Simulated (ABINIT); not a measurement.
SrTiO3 (Tausonite), treated twice.

```xyz
5
Lattice="3.9053 0.0000 0.0000 0.0000 3.9053 0.0000 0.0000 0.0000 3.9053" Properties=species:S:1:pos:R:3 pbc="T T T"
Sr    1.9526    1.9526    1.9526
Ti    0.0000    0.0000    0.0000
O     1.9526    0.0000    0.0000
O     0.0000    1.9526    0.0000
O     0.0000    0.0000    1.9526
```

The cell and positions come from the Crystallography Open Database and are kept as given unless a step says otherwise.

The first (ABINIT, G0W0 on PBE, norm-conserving files, 4×4×4 mesh, 107 bands, screening to 93.9 eV, Godby-Needs plasmon pole) moved the gap on the mesh from 1.91 eV to 3.46 eV.

Question: What gap does the second give (ABINIT, G0W0 on PBE, norm-conserving files, 4×4×4 mesh, 504 bands, screening to 292.8 eV, Godby-Needs plasmon pole)?

3.45 eV, that is −0.005 eV from the first. More bands and a higher cutoff deepen the correlation part, unequally for the two edges.

The 4×4×4 mesh is coarse for this cell, which bears on the long-range parts of exchange and screening.

This is the ideal cubic cell; many perovskites, halides above all, are cubic only on average, and local tilts or off-centring can widen the gap.

Wall times in the study that this comes from, which may hold more runs than are used here (ABINIT, PBE, SrTiO3, 5 atoms, cutoff 38 Ha), all on 4 MPI ranks of Arm Neoverse V1, shared host:

| run | k-mesh | bands | screening cutoff | frequencies | wall time |
| --- | --- | --- | --- | --- | --- |
| SCF | 6×6×6 | – | – | – | 37 s |
| states at fixed density | 4×4×4 | 730 | – | – | 3.4 min |
| screening | 4×4×4 | 107 | 3.5 Ha | plasmon pole | 52 s |
| G0W0 self-energy | 4×4×4 | 107 | 3.5 Ha | plasmon pole | 14 s |
| screening | 4×4×4 | 504 | 10.8 Ha | plasmon pole | 18 min |
| G0W0 self-energy | 4×4×4 | 504 | 10.8 Ha | plasmon pole | 14 min |

Each time is that of one step. Some steps read the files of earlier runs, which need not all be listed here.

[Paths, hosts, dates, memory and timing lines, banners, echoed tables and standing remarks are left out of the program output.]

[Logs are printed without paths, hosts, clocks, repeated set-up lines and the standing remarks that a program may print on its own settings, such as how far it seeks lower states.]

[Runs of the session that timed out or met a known fault of the program may be left out.]

[Hosts, paths, dates, database ids (printed as entryN), source tags and the programs' standing remarks are cut or masked in the printed files.]

[G0W0 gaps are taken among the corrected bands and points alone; a level outside them can change the order at an edge.]

[Where the unnamed code stands beside ABINIT at settings called matched, ABINIT's density can come from a denser mesh and the files from another edition; pairs whose starting gaps differed by over 0.03 eV were left out, so agreement reads better than it is.]
